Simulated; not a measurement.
**Preparing CaLa2S4 (I-42d) as a host crystal**

Aim: the runs on the perfect crystal CaLa2S4 (I-42d) that a defect calculation needs first.

Main program and level: unnamed code; plane-wave PAW DFT, PBEsol; relaxation of the host's cell and atoms; PAW set soft_1, in the first sound run; inputs show where later runs differ.

### Step 1. Starting point

The structure is tetragonal, space group I-42d (No. 122). The conventional cell has a = 8.682 Å, b = 8.682 Å, c = 8.742 Å, α = 90.00°, β = 90.00°, γ = 90.00°. Nearest to Ca lie 8 S at 2.88 to 3.15 Å. Nearest to La lie 8 S at 2.89 to 3.17 Å. Nearest to S lie 2 Ca at 2.88 to 3.15 Å and 4 La at 2.89 to 3.17 Å. Farther neighbours and most contacts between anions are not listed.

### Step 2. Host cell relaxation

Lattice and positions are set free, within the symmetry that the program keeps.

Contents of cell/input.yaml:

```yaml
crystal:
  lattice:
    - [-4.3410624, 4.3410624, 4.3709509]
    - [4.3410624, -4.3410624, 4.3709509]
    - [4.3410624, 4.3410624, -4.3709509]
  atoms:
    - { symbol: Ca, position: [0.0, 0.0, 0.0] }
    - { symbol: Ca, position: [0.75, 0.25, 0.5] }
    - { symbol: La, position: [0.875, 0.49433942, 0.11933942] }
    - { symbol: La, position: [0.50566058, 0.625, 0.38066058] }
    - { symbol: La, position: [0.375, 0.75566058, 0.88066058] }
    - { symbol: La, position: [0.24433942, 0.125, 0.61933942] }
    - { symbol: S, position: [0.12381556, 0.37622795, 0.89137765] }
    - { symbol: S, position: [0.12622795, 0.37381556, 0.39137765] }
    - { symbol: S, position: [0.62377205, 0.5151497, 0.74758761] }
    - { symbol: S, position: [0.98243791, 0.7348503, 0.60862235] }
    - { symbol: S, position: [0.2651497, 0.87377205, 0.24758761] }
    - { symbol: S, position: [0.62618444, 0.01756209, 0.75241239] }
    - { symbol: S, position: [0.76756209, 0.87618444, 0.25241239] }
    - { symbol: S, position: [0.4848503, 0.23243791, 0.10862235] }
basis:
  ecutwfc: 420
  xc_grid: 2
hamiltonian:
  xc: pbesol
  pseudopotentials: { kind: paw, paw: { folder: soft_1 }, xc_functional: pbe }
kpoints:
  mp_grid: { grid: [5, 5, 5] }
scf:
  occupations: { method: fixed }
  max_iter: 100
relax:
  f_tol: 0.005
  max_steps: 60
  cell: {}
output:
  forces: true
  stress: true
checkpoint:
  write: "../cell.run"
  compress: false
  write_wavefunctions: false
  write_every: 100000
```

Started as:

```sh
> dft run input.yaml --threads 4 --pin off --max-ram 15073MiB --backend cpu --events-out ev --progress --plain --runs-dir out
```

Numbers of over 12 decimals in the logs are rounded to 6 here.

What it wrote:

```text
[... repeated set-up lines and file paths are left out, and long positions are rounded to six places ...]
Engine: dft, x86_64-unknown-linux-gnu
Pseudopotentials: kind: paw
Pseudopotential: Ca, paw, valence charge 10, recommended cutoff 420 eV (normal), soft_1/Ca.paw
Pseudopotential: La, paw, valence charge 11, recommended cutoff 420 eV (normal), soft_1/La.paw
Pseudopotential: S, paw, valence charge 6, recommended cutoff 420 eV (normal), soft_1/S.paw
Functional definition: PBEsol
  exchange = pbesol_x
  correlation = pbesol_c
Crystal: 14 atoms, lattice volume = 329.479 Å³
Basis set: ecut = 420 eV, 6483 PW (Γ), exchange–correlation on 108×108×108 points (8 copies of the dense FFT grid, shifted against one another)
Bands: 70, of which v1, the nominal top of the filled ones, is band 56 counted from 1 (55 counted from 0)
Symmetry: 8 space group operations
Space group: I-42d (ITA 122), of the structure as read, at distance tolerance 6.9e-5 Å
k-points: 18 of 125 (time reversal used)
Non-local potential: Ca, projectors of the file, l = 0: 3, l = 1: 2, l = 2: 2
Non-local potential: La, projectors of the file, l = 0: 3, l = 1: 2, l = 2: 2, l = 3: 3
Non-local potential: S, projectors of the file, l = 0: 2, l = 1: 2, l = 2: 1
PAW form: soft (Blöchl's): semilocal exchange-correlation on the pseudo side does not see the compensation charge
PAW frozen core: Ca, regenerated for the run's functional, and the local potential with it (the file was generated under x = pbe(κ = 0.804, μ = 0.219515), c = pbe(β = 0.066725))
PAW frozen core: La, regenerated for the run's functional, and the local potential with it (the file was generated under x = pbe(κ = 0.804, μ = 0.219515), c = pbe(β = 0.066725))
PAW frozen core: S, regenerated for the run's functional, and the local potential with it (the file was generated under x = pbe(κ = 0.804, μ = 0.219515), c = pbe(β = 0.066725))
PAW one-centre angular grid: Ca, 110 points (default); XC on 64 Gauss nodes
PAW one-centre angular grid: La, 590 points (default); XC on 64 Gauss nodes
PAW one-centre angular grid: S, 110 points (default); XC on 64 Gauss nodes
Initial density: superposition of atomic densities (chi_scale 0.1, normalization cell, long waves kept (reshape's long-wave potential 0.00 eV rms))
Initial wavefunctions: pseudopotential atomic-orbital guess
Functional: x = pbesol(κ = 0.804, μ = 0.123457), c = pbesol(β = 0.046)
SCF iter   1: F=—  HF=-35344.952564 eV  |F-HF|=—  |Δ(HF+E_count)|=         —  Δρ=3.10e-2  dr2=4.92e0  ethr=3.10e-3  ⟨swp⟩=7.1  Hψ=4745  notcnv=0  defer=144
preconditioner: auto → Resta (q_TF=auto, 2.279 Å⁻¹)  ε∞=5.1  [insulator: Δε(μ)=1.613 eV  Ē_g=9.429 eV  n_scr=62 (ndim 8)  ℏωp=19.2 eV  f_vac=0.000  ε∞_Penn≈5.1]
SCF iter   2: F=—  HF=-35343.751755 eV  |F-HF|=—  |Δ(HF+E_count)|=    1.20e0  Δρ=1.34e-2  dr2=6.35e-1  ethr=3.10e-3  ⟨swp⟩=4.8  Hψ=3379  notcnv=0  defer=185
SCF iter   3: F=—  HF=-35343.648422 eV  |F-HF|=—  |Δ(HF+E_count)|=   1.03e-1  Δρ=6.00e-3  dr2=1.21e-1  ethr=5.67e-4  ⟨swp⟩=3.0  Hψ=2401  notcnv=0  defer=153
automatic band count: iteration 3 solves 67 bands in place of 70: the levels show a gap, and the empty bands left out lie too high to hold charge; the band table lists the bands solved (type scf.n_extra_bands for more)
SCF iter   4: F=—  HF=-35343.648786 eV  |F-HF|=—  |Δ(HF+E_count)|=   3.64e-4  Δρ=1.03e-3  dr2=4.42e-3  ethr=1.08e-4  ⟨swp⟩=4.0  Hψ=2205  notcnv=0  defer=162
SCF iter   5: F=—  HF=-35343.649967 eV  |F-HF|=—  |Δ(HF+E_count)|=   1.18e-3  Δρ=2.49e-4  dr2=2.65e-4  ethr=3.95e-6  ⟨swp⟩=3.3  Hψ=2101  notcnv=0  defer=162
SCF iter   6: F=—  HF=-35343.650068 eV  |F-HF|=—  |Δ(HF+E_count)|=   1.00e-4  Δρ=4.98e-5  dr2=1.08e-5  ethr=2.37e-7  ⟨swp⟩=2.0  Hψ=1615  notcnv=0  defer=162
SCF iter   7: F=—  HF=-35343.649973 eV  |F-HF|=—  |Δ(HF+E_count)|=   9.47e-5  Δρ=1.29e-5  dr2=6.12e-7  ethr=9.60e-9  ⟨swp⟩=2.2  Hψ=2013  notcnv=0  defer=160
SCF iter   8: F=-35343.649973 eV  HF=-35343.649973 eV  |F-HF|=2.04e-9  |Δ(HF+E_count)|=   2.45e-7  Δρ=2.18e-6  dr2=1.53e-8  ethr=8.93e-11  ⟨swp⟩=6.1  Hψ=4854  notcnv=0
SCF 1 converged in 8 iterations: F = -35343.649973 eV  dr2 = 1.53e-8
  greatest PAW one-centre occupation: 0.995 electrons in one spin orbital (limit 2), on the Ca atom at site 1 (counted from 0), in its partial waves of l = 0
relax step   1: F+E_penalty+E_count = -35343.64997313 eV  Δ(F+E_penalty+E_count) = +0.000e0 eV  max|allowed force component| = 5.396e-2 eV/Å  Δτ_max = 0.0000 Å  P = -3.049 GPa  Ω = 329.479 Å³  (8 SCF iters, dr2 threshold 1.00e-7 eV, accepted)
[... the SCF cycles and remarks between the steps are left out from here to the last step ...]
relax step   2: F+E_penalty+E_count = -35343.62039631 eV  Δ(F+E_penalty+E_count) = +2.958e-2 eV  max|allowed force component| = 2.839e-1 eV/Å  Δτ_max = 0.0333 Å  P = +4.193 GPa  Ω = 300.494 Å³  energy of the carried Pulay correction = +2.277e-3 eV  (6 SCF iters, dr2 threshold 1.40e-6 eV, rejected (line search))
relax step   3: F+E_penalty+E_count = -35343.80427682 eV  Δ(F+E_penalty+E_count) = -1.543e-1 eV  max|allowed force component| = 5.616e-2 eV/Å  Δτ_max = 0.0259 Å  P = -0.446 GPa  Ω = 316.471 Å³  energy of the carried Pulay correction = +9.967e-4 eV  (9 SCF iters, accepted)
relax step   4: F+E_penalty+E_count = -35343.81087962 eV  Δ(F+E_penalty+E_count) = -6.603e-3 eV  max|allowed force component| = 6.148e-2 eV/Å  Δτ_max = 0.0408 Å  P = -0.118 GPa  Ω = 314.008 Å³  energy of the carried Pulay correction = +1.190e-3 eV  (6 SCF iters, dr2 threshold 7.00e-7 eV, accepted)
relax step   5: F+E_penalty+E_count = -35343.81521048 eV  Δ(F+E_penalty+E_count) = -4.331e-3 eV  max|allowed force component| = 1.654e-3 eV/Å  Δτ_max = 0.0164 Å  P = +0.001 GPa  Ω = 313.884 Å³  energy of the carried Pulay correction = +1.200e-3 eV  (6 SCF iters, dr2 threshold 2.36e-7 eV, accepted)
Basis set: ecut = 420 eV, 6115 PW (Γ), exchange–correlation on 100×100×100 points (8 copies of the dense FFT grid, shifted against one another)
Initial wavefunctions: pseudopotential atomic-orbital guess (no wavefunctions were taken with the density)
iter 1 solved again at ethr=5.13e-7 eV; its pass at ethr=3.10e-3 eV (dr2=5.74e-4 eV) is discarded
SCF iter   1: F=—  HF=-35343.814192 eV  |F-HF|=—  |Δ(HF+E_count)|=         —  Δρ=3.02e-5  dr2=3.13e-7  ethr=5.13e-7  ⟨swp⟩=4.0  Hψ=8461  notcnv=0  defer=216
eigensolver tolerance schedule: the retry pair's looser diagonalisation over-reported the residual by 1835.17 of it (diagonalisation noise at 0.44 of the residual, at the tolerance the schedule requests for it); [...]
SCF iter   2: F=—  HF=-35343.814090 eV  |F-HF|=—  |Δ(HF+E_count)|=   1.02e-4  Δρ=1.64e-5  dr2=1.14e-7  ethr=2.79e-10  ⟨swp⟩=3.9  Hψ=2672  notcnv=0  defer=216
SCF iter   3: F=—  HF=-35343.814090 eV  |F-HF|=—  |Δ(HF+E_count)|=   3.88e-7  Δρ=2.62e-6  dr2=3.22e-8  ethr=1.02e-10  ⟨swp⟩=2.2  Hψ=1843  notcnv=0  defer=216
SCF iter   4: F=—  HF=-35343.814090 eV  |F-HF|=—  |Δ(HF+E_count)|=   4.36e-9  Δρ=6.86e-7  dr2=2.29e-9  ethr=2.88e-11  ⟨swp⟩=2.0  Hψ=1529  notcnv=0  defer=216
SCF iter   5: F=-35343.814090 eV  HF=-35343.814090 eV  |F-HF|=5.82e-11  |Δ(HF+E_count)|=  5.17e-10  Δρ=1.95e-7  dr2=1.01e-10  ethr=1.00e-12  ⟨swp⟩=4.9  Hψ=5440  notcnv=0
SCF 6 converged in 5 iterations: F = -35343.814090 eV  dr2 = 1.01e-10
relax step   6: F+E_penalty+E_count = -35343.81409028 eV  Δ(F+E_penalty+E_count) = +1.120e-3 eV  max|allowed force component| = 1.694e-3 eV/Å  Δτ_max = 0.0000 Å  P = -0.001 GPa  Ω = 313.884 Å³  stress off target by 1.06e-3 GPa  SCF on the basis re-selected at this cell (its energy is not comparable with the rows above)  (5 SCF iters)
basis re-selected at this cell: Δ(F+E_penalty+E_count) = +1.120e-3 eV, ΔP = -0.001 GPa vs the last step (what re-selecting the basis moved, of the pressure what is left beyond the Pulay correction that the steps carried, after the strain that the cell walked [...]
SCF converged after 5 iterations
Free energy (F): -35343.814090 eV
Harris-Foulkes:  -35343.814090 eV  (|F-HF|=5.82e-11)
Internal energy: -35343.814090 eV  (E = F + TS)
E sigma→0 (E₀):  -35343.814090 eV
Fermi energy:    8.905181 eV
--- Per-component energies (eV) ---
  E_band       = -288.103000
  E_kinetic    = 2106.635278
  E_local      = -3152.082277  (includes V_loc(G=0)·N_el)
  E_nonlocal   = 815.357431
  E_hartree    = 1017.250677
  E_xc         = -1535.004391
  E_vxc        = -1568.977229  (∫ρ·V_xc dr)
  E_paw        = -27743.416832  (= ΣΔE_a)
  E_vpaw       = -523.537533  (= ΣTr[D̂ρ^β])
  E_aug_tail   = -0.000012  (compensation charges beyond the density's cutoff)
  E_ewald      = -6853.963291
  E_core_change = 1.409329  (= ΣΔE_core)
  E_smearing   = -0.000000  (= −TS)
  E_closure    = 0.000000  (closes the sum)
  Σ components = -35343.814090   (vs F -35343.814090, Δ=0.00e0)
--- Forces (eV/Å), atoms counted from 1 ---
  atom   1  Ca    -0.00000000     0.00000000     0.00000000
  atom   2  Ca    -0.00000000     0.00000000     0.00000000
  atom   3  La    -0.00017132     0.00000000    -0.00000000
  atom   4  La    -0.00000000     0.00017132    -0.00000000
  atom   5  La     0.00017132     0.00000000     0.00000000
  atom   6  La    -0.00000000    -0.00017132     0.00000000
  atom   7  S     -0.00120984    -0.00169438    -0.00091475
  atom   8  S     -0.00169438    -0.00120984    -0.00091475
  atom   9  S     -0.00169438     0.00120984     0.00091475
  atom  10  S      0.00169438     0.00120984    -0.00091475
  atom  11  S      0.00120984    -0.00169438     0.00091475
  atom  12  S     -0.00120984     0.00169438     0.00091475
  atom  13  S      0.00169438    -0.00120984     0.00091475
  atom  14  S      0.00120984     0.00169438    -0.00091475
  max |Σ_I F_I| component: 6.07e-18 eV/Å
--- Stress (GPa, compression-positive) ---
       -0.001062       0.000000       0.000000
        0.000000      -0.001062       0.000000
        0.000000       0.000000       0.000339
  P = ⅓ Tr σ = -0.0006 GPa (-0.006 kbar)
--- Relaxed structure (5 steps of the walk, 4 accepted, 1 SCFs on fresh bases) ---
  F+E_penalty+E_count = -35343.81409028 eV   max|allowed force component| = 1.694e-3 eV/Å   (the final SCF, on the basis selected at the relaxed cell)
  cell:  # Å, volume = 313.8838 Å³
    - [-4.273601, 4.273601, 4.296562]
    - [4.273601, -4.273601, 4.296562]
    - [4.273601, 4.273601, -4.296562]
  atoms:
    - { symbol: Ca, position: [0, 0, 0] }
    - { symbol: Ca, position: [0.75, 0.25, 0.5] }
    - { symbol: La, position: [0.875, 0.495570, 0.120570] }
    - { symbol: La, position: [0.504430, 0.625, 0.379430] }
    - { symbol: La, position: [0.375, 0.754430, 0.879430] }
    - { symbol: La, position: [0.245570, 0.125, 0.620570] }
    - { symbol: S, position: [0.123105, 0.375189, 0.897181] }
    - { symbol: S, position: [0.125189, 0.373105, 0.397181] }
    - { symbol: S, position: [0.624811, 0.521992, 0.747916] }
    - { symbol: S, position: [0.975924, 0.728008, 0.602819] }
    - { symbol: S, position: [0.271992, 0.874811, 0.247916] }
    - { symbol: S, position: [0.626895, 0.024076, 0.752084] }
    - { symbol: S, position: [0.774076, 0.876895, 0.252084] }
    - { symbol: S, position: [0.478008, 0.225924, 0.102819] }
```

Wall time 27 s (4 threads of Intel Xeon 6975P-C (Granite Rapids), shared host); peak memory 1 GiB; 1.7 min of CPU time.

Relaxation path:

| step | energy less that of the first step (eV) | largest force component (eV/Å) | pressure (GPa) | volume (Å³) |
| --- | --- | --- | --- | --- |
| 1 | 0.0000 | 0.0540 | -3.05 | 329.48 |
| 2 | 0.0296 | 0.2839 | 4.19 | 300.49 |
| 3 | -0.1543 | 0.0562 | -0.45 | 316.47 |
| 4 | -0.1609 | 0.0615 | -0.12 | 314.01 |
| 5 | -0.1652 | 0.0017 | 0.00 | 313.88 |
| 6* | -0.1641 | 0.0017 | 0.00 | 313.88 |

Relaxation steps marked * repeat the geometry before them on a plane-wave basis chosen anew for their cell, so energy and pressure can jump there. Relaxation step 2 was tried and not accepted.

Forces are held to the 8 operations that the run works with; a distortion that breaks them can't arise in this run.

| conventional cell, symmetrised | before | after | change |
| --- | --- | --- | --- |
| a (Å) | 8.682 | 8.547 | -1.6 % |
| b (Å) | 8.682 | 8.547 | -1.6 % |
| c (Å) | 8.742 | 8.593 | -1.7 % |
| volume (Å³/atom) | 23.53 | 22.42 | -4.7 % |

The atoms that moved most (Å, as changes of fractional coordinates times the final cell):

| atom | dx | dy | dz | length |
| --- | --- | --- | --- | --- |
| S14 | -0.023 | -0.026 | -0.032 | 0.048 |
| S7 | 0.023 | 0.026 | -0.032 | 0.048 |
| S9 | 0.026 | -0.023 | 0.032 | 0.048 |
| S11 | -0.023 | 0.026 | 0.032 | 0.048 |
| S8 | 0.026 | 0.023 | -0.032 | 0.048 |
| S12 | 0.023 | -0.026 | 0.032 | 0.048 |
| S10 | -0.026 | -0.023 | -0.032 | 0.048 |
| S13 | -0.026 | 0.023 | 0.032 | 0.048 |

This step gave:

- pressure: -5.95e-4 GPa

The relaxation ends with a largest force component of 0.0017 eV/Å and a pressure of 0.00 GPa.

[end of part 1 of 3]

[Logs are printed without paths, hosts, clocks, repeated set-up lines and the standing remarks that a program may print on its own settings, such as how far it seeks lower states.]

[Hosts, paths, dates, database ids (printed as entryN), source tags and the programs' standing remarks are cut or masked in the printed files.]

[Runs of the host that timed out are not shown.]

[For some hosts the program warned that the k-mesh of the response run may be too coarse for force constants and the static dielectric constant; such warnings are not always shown.]
